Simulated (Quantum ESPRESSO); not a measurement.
```cif
data_mo
_symmetry_space_group_name_H-M 'Im-3m'
_symmetry_Int_Tables_number 229
_cell_length_a 3.1616
_cell_length_b 3.1616
_cell_length_c 3.1616
_cell_angle_alpha 90.000
_cell_angle_beta 90.000
_cell_angle_gamma 90.000
_cell_volume 31.60
loop_
_atom_site_label
_atom_site_type_symbol
_atom_site_symmetry_multiplicity
_atom_site_Wyckoff_symbol
_atom_site_fract_x
_atom_site_fract_y
_atom_site_fract_z
_atom_site_occupancy
Mo1 Mo 2 a 0.00000 0.00000 0.00000 1
_calc_subject 'λ and ρ(T) of Mo (Im-3m) from pw.x, ph.x and EPW'
_calc_method 'DFT PBE, scalar-relativistic, plane waves, PseudoDojo 0.4.1 norm-conserving pseudopotentials'
_calc_program 'Quantum ESPRESSO 7.5'
_calc_settings_of_one_run 'cutoff 1088.5 eV, cold occupations, smearing width 0.2721 eV, n Wannier 9, projections Mo: s;p;d, frozen window top 2.5 eV over the Fermi level, coarse k mesh 8×8×8, 4×4×4 q-mesh, 12×12×12 k-mesh, fine q mesh 16×16×16, fine mesh 32×32×32, delta width 0 eV; 0 is adaptive, window 0.32 eV, temperatures (150, 200, 273, 300, 400, 500) K'
_calc_cost '12 runs, 2.1 h in all on 8 MPI ranks of Arm Neoverse N1, shared host (the runs of this entry)'
_calc_notes 'The last refinement of the mesh moved the resistivity by 20 %, so it is not converged, and no rank of the meshes against a measured value means much. N(E_F) runs from 0.30 to 0.31 states/eV a spin over these sums; λ is quoted for fine k 32×32×32, q 16×16×16, width 0.1 eV, and it is not converged. Between 150 and 500 K the resistivity rises by a factor of 3.97, against 3.33 for a straight line through the origin. The q mesh of ph.x (4×4×4), the k mesh and smearing of the ground state (12×12×12) and EPW’s coarse k mesh (8×8×8) were not varied. Only scattering by harmonic phonons counts; impurities, grain boundaries and thermal expansion are left out, and μ* is typed.'
_calc_wannier_functions_band_error '9 functions; 4 meV r.m.s.'
_calc_coupling_constant_lambda_fine_k_32x32x32_q_16x16x16_width_0p1_ev_window_0p41_ev '0.504'
_calc_omega_log '22.8 meV'
_calc_tc_at_mu_star_0p13_allen_dynes '2.1 K'
_calc_resistivity_at_300_k_24x24x24 '5.41 μΩ cm'
_calc_resistivity_at_300_k_32x32x32 '4.33 μΩ cm'
```

[The logs of pw.x and epw.x are selected lines.]

[Logs are printed without paths, hosts, clocks, repeated set-up lines and the standing remarks that a program may print on its own settings, such as how far it seeks lower states.]

[Hosts, paths, dates, database ids (printed as entryN), source tags and the programs' standing remarks are cut or masked in the printed files.]
